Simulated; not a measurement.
# The substitutional impurity F_O in In2O3 (R-3c) at charge 0

One charge state (0) of a substitutional impurity in In2O3 (R-3c), run in a cell of 80 host atoms with 1 O taken out and 1 F put in.

Calculated with an electronic-structure code; plane-wave PAW DFT, r2SCAN; relaxation and single points of a defect supercell.

### 1. The structure

The cell holds 80 atoms: 32 In, 47 O and 1 F. Cell: a = 11.607 Å, b = 11.607 Å, c = 11.607 Å, α = 56.7°, β = 56.7°, γ = 56.7°. It derives from In2O3 (space group R-3c). Nearest the centre at fractional (0.523, 0.375, 0.727): F55 at 0.00 Å, In74 at 2.13 Å, In53 at 2.13 Å, In12 at 2.26 Å, In11 at 2.26 Å, O6 at 2.83 Å, O37 at 2.83 Å, O38 at 2.95 Å.

As a file:

```xyz
80
Lattice="5.5087 3.1804 9.7090 -5.5087 3.1804 9.7090 0.0000 -6.3609 9.7090" Properties=species:S:1:pos:R:3 pbc="T T T"
In    0.0000    0.0000    9.3634
In    0.0000    0.0000   12.4819
In    0.0000    0.0000    5.2001
In    0.0000    0.0000    2.0816
O    -1.9374   -0.1753    6.0681
O     0.8169    1.7655    6.0681
O     1.1205   -1.5902    6.0681
O     1.9374    0.1753    8.4954
O    -1.1205    1.5902    8.4954
O    -0.8169   -1.7655    8.4954
In    0.0000   -3.1804   14.2179
In    0.0000   -3.1804   17.3364
In    0.0000   -3.1804   10.0546
In    0.0000   -3.1804    6.9361
O    -1.9374   -3.3557   10.9226
O     0.8169   -1.4149   10.9226
O     1.1205   -4.7707   10.9226
O     1.9374   -3.0052   13.3499
O    -1.1205   -1.5902   13.3499
O    -0.8169   -4.9460   13.3499
In   -2.7543    1.5902   14.2179
In   -2.7543    1.5902   17.3364
In   -2.7543    1.5902   10.0546
In   -2.7543    1.5902    6.9361
O    -4.6918    1.4149   10.9226
O    -1.9374    3.3557   10.9226
O    -1.6338    0.0000   10.9226
O    -0.8169    1.7655   13.3499
O    -3.8749    3.1804   13.3499
O    -3.5713   -0.1753   13.3499
In   -2.7543   -1.5902   19.0724
In   -2.7543   -1.5902   22.1909
In   -2.7543   -1.5902   14.9091
In   -2.7543   -1.5902   11.7906
O    -4.6918   -1.7655   15.7771
O    -1.9374    0.1753   15.7771
O    -1.6338   -3.1804   15.7771
O    -0.8169   -1.4149   18.2044
O    -3.8749    0.0000   18.2044
O    -3.5713   -3.3557   18.2044
In    2.7543    1.5902   14.2179
In    2.7543    1.5902   17.3364
In    2.7543    1.5902   10.0546
In    2.7543    1.5902    6.9361
O     0.8169    1.4149   10.9226
O     3.5713    3.3557   10.9226
O     3.8749    0.0000   10.9226
O     4.6918    1.7655   13.3499
O     1.6338    3.1804   13.3499
O     1.9374   -0.1753   13.3499
In    2.7543   -1.5902   19.0724
In    2.7543   -1.5902   22.1909
In    2.7543   -1.5902   14.9091
In    2.7543   -1.5902   11.7906
F     0.8169   -1.7655   15.7771
O     3.5713    0.1753   15.7771
O     3.8749   -3.1804   15.7771
O     4.6918   -1.4149   18.2044
O     1.6338    0.0000   18.2044
O     1.9374   -3.3557   18.2044
In    0.0000    3.1804   19.0724
In    0.0000    3.1804   22.1909
In    0.0000    3.1804   14.9091
In    0.0000    3.1804   11.7906
O    -1.9374    3.0052   15.7771
O     0.8169    4.9460   15.7771
O     1.1205    1.5902   15.7771
O     1.9374    3.3557   18.2044
O    -1.1205    4.7707   18.2044
O    -0.8169    1.4149   18.2044
In    0.0000    0.0000   23.9269
In    0.0000    0.0000   27.0454
In    0.0000    0.0000   19.7636
In    0.0000    0.0000   16.6451
O    -1.9374   -0.1753   20.6316
O     0.8169    1.7655   20.6316
O     1.1205   -1.5902   20.6316
O     1.9374    0.1753   23.0589
O    -1.1205    1.5902   23.0589
O    -0.8169   -1.7655   23.0589
```

The host's dielectric constants go in as inputs: (5.22, 5.22, 4.98) for the electrons alone, (12.14, 12.14, 15.15) with the ions, computed on the host (DFPT, PBEsol, on the r2SCAN cell), and a cell off the functional's own equilibrium shifts the ionic part.

The cell's shortest repeat is 11.0 Å.

The run is spin-polarised, with the moment locked to 1 μB.

### 2. Geometry, r2SCAN

Each atom starts 0.05 Å or so off its site in a random direction: a symmetric start keeps its symmetry, and would miss off-centre moves and Jahn–Teller distortions. Forces are taken at one point at (¼, ¼, ¼). The electron count is odd, so at least one spin is unpaired; this run locks the moment at 1 μB.

q0_M1.relax/input.yaml reads:

```yaml
crystal:
  lattice:
    - [2.75434774, 1.59022343, 4.85449674]
    - [-2.75434774, 1.59022343, 4.85449674]
    - [0.0, -3.1804468, 4.85449676]
  atoms:
    - { symbol: In, position: [0.64293421, 0.64293421, 0.64293421] }
    - { symbol: In, position: [0.85706579, 0.85706579, 0.85706579] }
    - { symbol: In, position: [0.35706579, 0.35706579, 0.35706579] }
    - { symbol: In, position: [0.14293421, 0.14293421, 0.14293421] }
    - { symbol: O, position: [0.04658888, 0.75, 0.45341112] }
    - { symbol: O, position: [0.75, 0.45341112, 0.04658888] }
    - { symbol: O, position: [0.45341112, 0.04658888, 0.75] }
    - { symbol: O, position: [0.95341112, 0.25, 0.54658888] }
    - { symbol: O, position: [0.54658888, 0.95341112, 0.25] }
    - { symbol: O, position: [0.25, 0.54658888, 0.95341112] }
  supercell: [2, 2, 2]
  defects: [{ substitution: { at: 54, symbol: F } }]
basis:
  ecutwfc: 500
  xc_grid: 2
hamiltonian:
  xc: r2scan
  pseudopotentials: { kind: paw, paw: { folder: soft_1 } }
kpoints:
  mp_grid: { grid: [1, 1, 1], shift: [0.25, 0.25, 0.25] }
magnetization:
  spin_polarized: true
  initial_magnetization: 1
  spin_locking: { lock_magnetization: hard }
scf:
  occupations: { method: fixed }
  max_iter: 80
output:
  forces: true
  charged_corrections:
    epsilon: [5.22, 5.22, 4.98]
    static_epsilon: [12.14, 12.14, 15.15]
relax:
  f_tol: 0.02
  max_steps: 80
  random_displacement: { amplitude: 0.05, seed: 9544 }
checkpoint:
  write: "../q0_M1.relax.run"
  compress: false
  write_wavefunctions: true
  write_every: 100000
```

Command:

```console
> dft run input.yaml --threads 4 --pin off --max-ram 15073MiB --backend cpu --events-out ev --progress --plain --runs-dir out
```

Numbers of over 12 decimals in the logs are rounded to 6 here.

The program printed:

```text
[... repeated set-up lines and file paths are left out, and long positions are rounded to six places ...]
Warning: This run holds its total moment fixed (magnetization.spin_locking.lock_magnetization: hard) and mixes its density by anderson or broyden (scf.mixing.algorithm, typed or taken by auto). [...]
Engine: dft, aarch64-unknown-linux-gnu
Pseudopotentials: kind: paw
Pseudopotential: In, paw, valence charge 13, recommended cutoff 500 eV (meta_gga), soft_1/In.paw
Pseudopotential: O, paw, valence charge 6, recommended cutoff 500 eV (meta_gga), soft_1/O.paw
Pseudopotential: F, paw, valence charge 7, recommended cutoff 500 eV (meta_gga), soft_1/F.paw
Functional definition: r2SCAN
  parameter k0 = 0.174
  parameter k1 = 0.065
  parameter a1 = 4.9479
  exchange = r2scan_x(k0 = k0, k1 = k1, a1 = a1)
  correlation = r2scan_c
Crystal: 80 atoms, lattice volume = 1020.616 Å³
Basis set: ecut = 500 eV, 25859 PW (Γ), exchange–correlation on 180×180×180 points (8 copies of the dense FFT grid, shifted against one another)
Bands: 433, of which v1, the nominal top of the filled ones, is band 353 counted from 1 (352 counted from 0)
Symmetry: 1 space group operations
k-points: 1
Non-local potential: In, projectors of the file, l = 0: 2, l = 1: 2, l = 2: 2, l = 3: 1
Non-local potential: O, projectors of the file, l = 0: 2, l = 1: 2, l = 2: 1
Non-local potential: F, projectors of the file, l = 0: 2, l = 1: 2, l = 2: 1
PAW form: soft (Blöchl's): semilocal exchange-correlation on the pseudo side does not see the compensation charge
PAW frozen core: In, regenerated for the run's functional (the file was generated under x = pbe(κ = 0.804, μ = 0.219515), c = pbe(β = 0.066725))
PAW frozen core: O, regenerated for the run's functional (the file was generated under x = pbe(κ = 0.804, μ = 0.219515), c = pbe(β = 0.066725))
PAW frozen core: F, regenerated for the run's functional (the file was generated under x = pbe(κ = 0.804, μ = 0.219515), c = pbe(β = 0.066725))
PAW one-centre angular grid: In, 590 points (default); XC on 160 Gauss nodes
PAW one-centre angular grid: O, 302 points (default); XC on 160 Gauss nodes
PAW one-centre angular grid: F, 302 points (default); XC on 160 Gauss nodes
Initial density: superposition of atomic densities (chi_scale 0.1, normalization cell, long waves kept (reshape's long-wave potential 0.30 eV rms))
Starting moments: Σ|m| = 1 μB on 80 of 80 sites
Initial wavefunctions: pseudopotential atomic-orbital guess
Functional: x = r2scan, c = r2scan; τ floored in thin density (d = 2e-4 eV/Å³)
SCF iter   1: F=—  HF=-207146.529909 eV  |F-HF|=—  |Δ(HF+E_count)|=         —  Δρ=5.02e-2 (↑4.40e-2 ↓5.02e-2)  dr2=9.35e1  dr2_τ=1.21e0  dr2_m=2.88e-1  M=1.000 μB ∫|m|=1.007 μB  β_m=1.20  ethr=3.10e-3  ⟨swp⟩=5.0  Hψ=2514  notcnv=0  defer=152
preconditioner: auto → Resta (q_TF=auto, 2.565 Å⁻¹)  ε∞=4.0  [insulator: Δε(μ)=0.211 eV  Ē_g=17.834 eV  n_scr=294 (ndim 8)  ℏωp=30.9 eV  f_vac=0.000  ε∞_Penn≈4.0]
spin=Collinear: Resta preconditioning applied to the charge; magnetization (m = ρ↑ − ρ↓) channel mixes plain (no charge-response kernel on spin).
SCF iter   2: F=—  HF=-207136.086058 eV  |F-HF|=—  |Δ(HF+E_count)|=    1.04e1  Δρ=2.74e-2 (↑2.65e-2 ↓2.74e-2)  dr2=2.27e1  dr2_τ=2.36e-1  dr2_m=3.54e-1  M=1.000 μB ∫|m|=1.055 μB  β_m=1.20  ethr=3.10e-3  ⟨swp⟩=3.0  Hψ=1790  notcnv=0  defer=155  κ⁻¹=1.0e0(r=1)
SCF iter   3: F=—  HF=-207134.135615 eV  |F-HF|=—  |Δ(HF+E_count)|=    1.95e0  Δρ=1.73e-2 (↑1.73e-2 ↓1.71e-2)  dr2=9.50e0  dr2_τ=7.34e-2  dr2_m=6.81e-2  M=1.000 μB ∫|m|=1.099 μB  β_m=1.20  ethr=3.10e-3  ⟨swp⟩=2.0  Hψ=1654  notcnv=0  defer=155  κ⁻¹=7.8e-2(r=2)
SCF iter   4: F=—  HF=-207132.822933 eV  |F-HF|=—  |Δ(HF+E_count)|=    1.31e0  Δρ=6.10e-3 (↑5.98e-3 ↓6.10e-3)  dr2=9.59e-1  dr2_τ=1.66e-2  dr2_m=1.56e-2  M=1.000 μB ∫|m|=1.096 μB  β_m=1.20  ethr=1.35e-3  ⟨swp⟩=2.5  Hψ=1612  notcnv=0  defer=155  κ⁻¹=1.9e-2(r=3)
SCF iter   5: F=—  HF=-207132.781390 eV  |F-HF|=—  |Δ(HF+E_count)|=   4.15e-2  Δρ=3.30e-3 (↑3.30e-3 ↓3.23e-3)  dr2=2.61e-1  dr2_τ=4.90e-3  dr2_m=5.99e-4  M=1.000 μB ∫|m|=1.089 μB  β_m=1.20  ethr=1.36e-4  ⟨swp⟩=3.0  Hψ=1445  notcnv=0  defer=157  κ⁻¹=1.8e-3(r=4)
SCF iter   6: F=—  HF=-207132.842435 eV  |F-HF|=—  |Δ(HF+E_count)|=   6.10e-2  Δρ=1.12e-3 (↑1.08e-3 ↓1.12e-3)  dr2=4.03e-2  dr2_τ=4.66e-4  dr2_m=3.71e-4  M=1.000 μB ∫|m|=1.084 μB  β_m=1.20  ethr=3.71e-5  ⟨swp⟩=2.5  Hψ=1424  notcnv=0  defer=157  κ⁻¹=3.3e-4(r=5)
SCF iter   7: F=—  HF=-207132.856604 eV  |F-HF|=—  |Δ(HF+E_count)|=   1.42e-2  Δρ=6.34e-4 (↑6.34e-4 ↓6.18e-4)  dr2=1.08e-2  dr2_τ=1.55e-4  dr2_m=3.42e-5  M=1.000 μB ∫|m|=1.086 μB  β_m=1.20  ethr=5.72e-6  ⟨swp⟩=2.0  Hψ=1423  notcnv=0  defer=157  κ⁻¹=9.6e-5(r=6)
SCF iter   8: F=—  HF=-207132.857533 eV  |F-HF|=—  |Δ(HF+E_count)|=   9.29e-4  Δρ=2.37e-4 (↑2.30e-4 ↓2.37e-4)  dr2=1.54e-3  dr2_τ=2.28e-5  dr2_m=5.09e-6  M=1.000 μB ∫|m|=1.086 μB  β_m=1.20  ethr=1.53e-6  ⟨swp⟩=2.0  Hψ=1423  notcnv=0  defer=157  κ⁻¹=8.1e-6(r=7)
SCF iter   9: F=—  HF=-207132.859150 eV  |F-HF|=—  |Δ(HF+E_count)|=   1.62e-3  Δρ=1.01e-4 (↑9.98e-5 ↓1.01e-4)  dr2=3.29e-4  dr2_τ=4.81e-6  dr2_m=3.01e-6  M=1.000 μB ∫|m|=1.085 μB  β_m=1.20  ethr=2.19e-7  ⟨swp⟩=2.0  Hψ=1430  notcnv=0  defer=157  κ⁻¹=3.8e-6(r=8)
SCF iter  10: F=—  HF=-207132.859375 eV  |F-HF|=—  |Δ(HF+E_count)|=   2.24e-4  Δρ=4.03e-5 (↑3.98e-5 ↓4.03e-5)  dr2=4.50e-5  dr2_τ=1.02e-6  dr2_m=2.03e-7  M=1.000 μB ∫|m|=1.085 μB  β_m=1.20  ethr=4.66e-8  ⟨swp⟩=2.0  Hψ=1352  notcnv=0  defer=157  κ⁻¹=2.3e-6(r=8)
SCF iter  11: F=—  HF=-207132.859379 eV  |F-HF|=—  |Δ(HF+E_count)|=   4.77e-6  Δρ=2.12e-5 (↑2.12e-5 ↓2.03e-5)  dr2=1.00e-5  dr2_τ=2.76e-7  dr2_m=1.05e-7  M=1.000 μB ∫|m|=1.085 μB  β_m=1.20  ethr=1.42e-9  ⟨swp⟩=3.0  Hψ=2284  notcnv=0  κ⁻¹=8.6e-7(r=8)
SCF iter  12: F=-207132.859376 eV  HF=-207132.859376 eV  |F-HF|=6.10e-7  |Δ(HF+E_count)|=   3.69e-6  Δρ=1.04e-5 (↑1.04e-5 ↓1.04e-5)  dr2=3.01e-6  dr2_τ=5.23e-8  dr2_m=1.27e-8  M=1.000 μB ∫|m|=1.085 μB  ethr=1.42e-9  ⟨swp⟩=3.0  Hψ=2188  notcnv=0
SCF 1 converged in 12 iterations: F = -207132.859376 eV  dr2 = 3.01e-6
  greatest PAW one-centre occupation: 0.990 electrons in one spin orbital (limit 2), on the In atom at site 73 (counted from 0), in its partial waves of l = 2
relax step   1: F+E_penalty+E_count = -207132.85937641 eV  Δ(F+E_penalty+E_count) = +0.000e0 eV  max|allowed force component| = 3.007e0 eV/Å  Δτ_max = 0.0000 Å  (12 SCF iters, dr2 threshold 1.00e-5 eV, accepted)
[... the SCF cycles and remarks between the steps are left out from here to the last step ...]
relax step   2: F+E_penalty+E_count = -207134.47106516 eV  Δ(F+E_penalty+E_count) = -1.612e0 eV  max|allowed force component| = 6.584e-1 eV/Å  Δτ_max = 0.1618 Å  (9 SCF iters, dr2 threshold 1.00e-4 eV, accepted)
relax step   3: F+E_penalty+E_count = -207134.83519145 eV  Δ(F+E_penalty+E_count) = -3.641e-1 eV  max|allowed force component| = 5.750e-2 eV/Å  Δτ_max = 0.0739 Å  (9 SCF iters, dr2 threshold 2.71e-5 eV, accepted)
SCF iter   1: F=—  HF=-207134.832934 eV  |F-HF|=—  |Δ(HF+E_count)|=         —  Δρ=4.74e-4 (↑4.67e-4 ↓4.74e-4)  dr2=5.42e-3  dr2_τ=1.14e-2  dr2_m=1.25e-6  M=1.000 μB ∫|m|=1.082 μB  β_m=1.20  ethr=1.09e-5  ⟨swp⟩=5.0  Hψ=1951  notcnv=0  defer=157
SCF iter   2: F=—  HF=-207134.838391 eV  |F-HF|=—  |Δ(HF+E_count)|=   5.46e-3  Δρ=2.91e-4 (↑2.91e-4 ↓2.91e-4)  dr2=1.85e-3  dr2_τ=2.94e-5  dr2_m=4.58e-8  M=1.000 μB ∫|m|=1.082 μB  β_m=1.20  ethr=7.69e-7  ⟨swp⟩=2.0  Hψ=1650  notcnv=0  defer=157  κ⁻¹=1.0e0(r=1)
SCF iter   3: F=—  HF=-207134.838258 eV  |F-HF|=—  |Δ(HF+E_count)|=   1.33e-4  Δρ=1.62e-4 (↑1.62e-4 ↓1.62e-4)  dr2=5.97e-4  dr2_τ=1.13e-5  dr2_m=1.26e-8  M=1.000 μB ∫|m|=1.082 μB  β_m=1.20  ethr=2.62e-7  ⟨swp⟩=2.5  Hψ=1212  notcnv=0  defer=152  κ⁻¹=3.0e-2(r=2)
SCF iter   4: F=—  HF=-207134.838377 eV  |F-HF|=—  |Δ(HF+E_count)|=   1.18e-4  Δρ=4.86e-5 (↑4.84e-5 ↓4.86e-5)  dr2=1.02e-4  dr2_τ=1.13e-6  dr2_m=5.26e-9  M=1.000 μB ∫|m|=1.082 μB  β_m=1.20  ethr=8.46e-8  ⟨swp⟩=2.0  Hψ=1195  notcnv=0  defer=152  κ⁻¹=1.0e-3(r=3)
SCF iter   5: F=—  HF=-207134.838388 eV  |F-HF|=—  |Δ(HF+E_count)|=   1.12e-5  Δρ=2.48e-5 (↑2.48e-5 ↓2.48e-5)  dr2=3.23e-5  dr2_τ=2.58e-7  dr2_m=7.82e-9  M=1.000 μB ∫|m|=1.082 μB  β_m=1.20  ethr=1.45e-8  ⟨swp⟩=2.5  Hψ=1413  notcnv=0  defer=152  κ⁻¹=4.2e-4(r=4)
SCF iter   6: F=—  HF=-207134.839932 eV  |F-HF|=—  |Δ(HF+E_count)|=   1.54e-3  Δρ=7.46e-6 (↑7.46e-6 ↓7.44e-6)  dr2=2.07e-6  dr2_τ=2.71e-8  dr2_m=5.16e-9  M=1.000 μB ∫|m|=1.082 μB  β_m=1.20  ethr=4.58e-9  ⟨swp⟩=2.0  Hψ=1323  notcnv=0  defer=152  κ⁻¹=9.6e-5(r=5)
SCF iter   7: F=—  HF=-207134.839933 eV  |F-HF|=—  |Δ(HF+E_count)|=   8.61e-7  Δρ=4.57e-6 (↑4.48e-6 ↓4.57e-6)  dr2=4.55e-7  dr2_τ=1.06e-8  dr2_m=1.36e-9  M=1.000 μB ∫|m|=1.082 μB  β_m=1.20  ethr=2.93e-10  ⟨swp⟩=2.0  Hψ=1323  notcnv=0  defer=152  κ⁻¹=6.8e-6(r=6)
SCF iter   8: F=—  HF=-207134.839934 eV  |F-HF|=—  |Δ(HF+E_count)|=   9.88e-7  Δρ=2.46e-6 (↑2.46e-6 ↓2.34e-6)  dr2=1.35e-7  dr2_τ=2.49e-9  dr2_m=2.17e-9  M=1.000 μB ∫|m|=1.082 μB  β_m=1.20  ethr=6.45e-11  ⟨swp⟩=2.0  Hψ=1283  notcnv=0  defer=152  κ⁻¹=4.1e-6(r=7)
SCF iter   9: F=-207134.839934 eV  HF=-207134.839934 eV  |F-HF|=8.27e-9  |Δ(HF+E_count)|=   2.09e-7  Δρ=6.74e-7 (↑6.74e-7 ↓6.74e-7)  dr2=1.43e-8  dr2_τ=1.55e-10  dr2_m=1.64e-10  M=1.000 μB ∫|m|=1.082 μB  ethr=1.42e-11  ⟨swp⟩=3.5  Hψ=2283  notcnv=0
SCF 4 converged in 9 iterations: F = -207134.839934 eV  dr2 = 1.43e-8
relax step   4: F+E_penalty+E_count = -207134.83993439 eV  Δ(F+E_penalty+E_count) = -4.743e-3 eV  max|allowed force component| = 8.384e-3 eV/Å  Δτ_max = 0.0120 Å  (9 SCF iters, accepted)
NSCF: frozen V_eff on 1 k-points
the band table was solved once a step of the walk had ended and its energy, with any forces and stress, was formed, with the checks that follow a solve (3364 applications of the Hamiltonian). They found nothing against the state; [...]
iter 1 solved again at ethr=2.08e-12 eV; its pass at ethr=3.10e-3 eV (dr2=1.46e-8 eV) is discarded
SCF iter   1: F=—  HF=-207134.839934 eV  |F-HF|=—  |Δ(HF+E_count)|=         —  Δρ=6.74e-7 (↑6.74e-7 ↓6.74e-7)  dr2=1.43e-8  dr2_τ=1.55e-10  dr2_m=1.64e-10  M=1.000 μB ∫|m|=1.082 μB  β_m=1.20  ethr=2.08e-12  ⟨swp⟩=2.0  Hψ=3032  notcnv=0
SCF iter   2: F=-207134.839934 eV  HF=-207134.839934 eV  |F-HF|=7.89e-9  |Δ(HF+E_count)|=   3.52e-9  Δρ=4.89e-7 (↑4.89e-7 ↓4.87e-7)  dr2=7.96e-9  dr2_τ=7.76e-11  dr2_m=1.20e-11  M=1.000 μB ∫|m|=1.082 μB  ethr=2.03e-12  ⟨swp⟩=2.0  Hψ=1579  notcnv=0
SCF 5 converged in 2 iterations: F = -207134.839934 eV  dr2 = 7.96e-9
NSCF: frozen V_eff on 1 k-points
the band table was solved once a step of the walk had ended and its energy, with any forces and stress, was formed, with the checks that follow a solve (2387 applications of the Hamiltonian). They found nothing against the state; [...]
SCF converged after 2 iterations
Stability not checked: this state was not tested for a lower state beside it, because the mixer in use, unlike msr1, does not test its closes by its own steps (another_mixer; see scf.mixing.algorithm and scf.lower_state_search)
Magnetization: 1.0000 μB (353.0000 up, 352.0000 down)
Absolute magnetization: 1.0514 μB (∫|ρ↑−ρ↓|, with the PAW one-centre terms)
Spin contamination: 0.0001 ħ² per cell (⟨S²⟩ above its minimum at these occupations)
Per-site moments (μB) at R_I (Å): [(0.00387527, 0.877142), (0.00416142, 0.877264), (0.00424407, 0.874705), [... 77 left out ...]
Free energy (F): -207134.839934 eV
Harris-Foulkes:  -207134.839934 eV  (|F-HF|=7.89e-9)
Internal energy: -207134.839934 eV  (E = F + TS)
E sigma→0 (E₀):  -207134.839934 eV
Fermi energy:    10.647583 (↑ 10.647583, ↓ 8.467631) eV
--- Per-component energies (eV) ---
  E_band       = -238.048088
  E_kinetic    = 15240.685552
  E_local      = -45377.810846  (includes V_loc(G=0)·N_el)
  E_nonlocal   = 13094.574053
  E_hartree    = 17881.960050
  E_xc         = -7573.400006
  E_vxc        = -7864.492966  (∫ρ·V_xc dr)
  E_paw        = -143655.453709  (= ΣΔE_a)
  E_vpaw       = -11602.788036  (= ΣTr[D̂ρ^β])
  E_aug_tail   = 0.009459  (compensation charges beyond the density's cutoff)
  E_vtau       = 507.853181  (kinetic-family band-sum trace: ∫τ·v_τ [+ j·A + Jᵃ·Aᵃ] dr)
  E_ewald      = -56774.769449
  E_core_change = 29.364962  (= ΣΔE_core)
  E_smearing   = -0.000000  (= −TS)
  E_closure    = -0.000000  (closes the sum)
  Σ components = -207134.839934   (vs F -207134.839934, Δ=0.00e0)
--- Forces (eV/Å), atoms counted from 1 ---
  atom   1  In    -0.00140394    -0.00032541    -0.00229065
  atom   2  In     0.00321803    -0.00193129    -0.00503266
  [... 3 atoms left out ...]
  atom   6  O      0.00184395    -0.00181430    -0.00456341
  [... 4 atoms left out ...]
  atom  11  In     0.00379282     0.00692124     0.00546639
  atom  12  In     0.00387217     0.00838572    -0.00124050
  [... 5 atoms left out ...]
  atom  18  O     -0.00282379    -0.00064460     0.00483226
  [... 18 atoms left out ...]
  atom  37  O     -0.00120179     0.00001116    -0.00283172
  atom  38  O     -0.00142230    -0.00089760    -0.00269510
  [... 14 atoms left out ...]
  atom  53  In    -0.00331975     0.00262286     0.00174650
  [... 1 atom left out ...]
  atom  55  F      0.00161657    -0.00224538     0.00263558
  [... 3 atoms left out ...]
  atom  59  O      0.00050515     0.00254266    -0.00189555
  [... 14 atoms left out ...]
  atom  74  In     0.00246864    -0.00258040     0.00375111
  [... 6 atoms left out ...]
  max |Σ_I F_I| component: 5.18e-4 eV/Å
--- Band table (eV) ---
  k-point 0 ↑: bands = ["-15.8724", "-9.9594", "-9.6922", "-9.6274", [... 425 left out ...] "19.7900", "19.8418", "19.8587", "19.8777"]
  k-point 0 ↓: bands = ["-15.8646", "-9.9442", "-9.6771", "-9.6129", [... 425 left out ...] "19.8239", "19.8735", "19.8898", "19.9106"]
--- Relaxed structure (4 steps of the walk, 4 accepted, 0 SCFs on fresh bases) ---
  F+E_penalty+E_count = -207134.83993439 eV   max|allowed force component| = 8.384e-3 eV/Å
  atoms:
    - { symbol: In, position: [0.319669, 0.322028, 0.325217] }
    - { symbol: In, position: [0.429332, 0.428533, 0.429170] }
    [... 3 atoms left out ...]
    - { symbol: O, position: [0.376017, 0.230948, 0.017049] }
    [... 4 atoms left out ...]
    - { symbol: In, position: [0.312042, 0.318362, 0.827012] }
    - { symbol: In, position: [0.422768, 0.432465, 0.937820] }
    [... 5 atoms left out ...]
    - { symbol: O, position: [0.477277, 0.128076, 0.773126] }
    [... 18 atoms left out ...]
    - { symbol: O, position: [0.232769, 0.519927, 0.873817] }
    - { symbol: O, position: [0.476685, 0.622705, 0.772573] }
    [... 14 atoms left out ...]
    - { symbol: In, position: [0.686436, 0.165303, 0.674897] }
    [... 1 atom left out ...]
    - { symbol: F, position: [0.532119, 0.375451, 0.717497] }
    [... 3 atoms left out ...]
    - { symbol: O, position: [0.770991, 0.478934, 0.624226] }
    [... 14 atoms left out ...]
    - { symbol: In, position: [0.574891, 0.585519, 0.563401] }
    [... 6 atoms left out ...]
```

It took 8.6 min on 4 threads of Arm Neoverse V2, shared host; peak memory 6.6 GiB; 34 min of CPU time.

Relaxation path:

```csv
step,energy less that of the first step (eV),largest force component (eV/Å)
1,0.0000,3.0070
2,-1.6117,0.6584
3,-1.9758,0.0575
4,-1.9806,0.0084
```

The atoms that moved most (Å, from the sites as typed, ahead of the random displacement, the mean shift of all atoms taken out):

```csv
atom,dx,dy,dz,length
In53,0.121,0.008,-0.089,0.151
In74,-0.054,0.109,0.089,0.151
In12,-0.048,-0.063,0.070,0.106
In11,-0.030,-0.073,-0.070,0.106
F55,0.051,0.090,-0.002,0.104
O79,0.042,-0.035,-0.057,0.079
O70,-0.052,0.019,0.057,0.079
O6,-0.013,0.059,-0.012,0.061
```

The largest force component ends at 0.0084 eV/Å, within the tolerance of 0.02 eV/Å. The energy fell by 1.98 eV, counted from the randomly displaced start.

Neighbours of F55 at the end:

```csv
atom,distance (Å)
In74,2.225
In53,2.226
In11,2.438
In12,2.441
O37,2.862
O6,2.862
O18,2.930
O38,2.932
```

(Part 1 of 2 ends here.)

[Logs are printed without paths, hosts, clocks, repeated set-up lines and the standing remarks that a program may print on its own settings, such as how far it seeks lower states.]

[Hosts, paths, dates, database ids (printed as entryN), source tags and the programs' standing remarks are cut or masked in the printed files.]

[A defect's name tells the site on which it was built; relaxed atoms can leave that site.]

[For some hosts the program warned that the k-mesh of the response run may be too coarse for force constants and the static dielectric constant; such warnings are not shown here.]
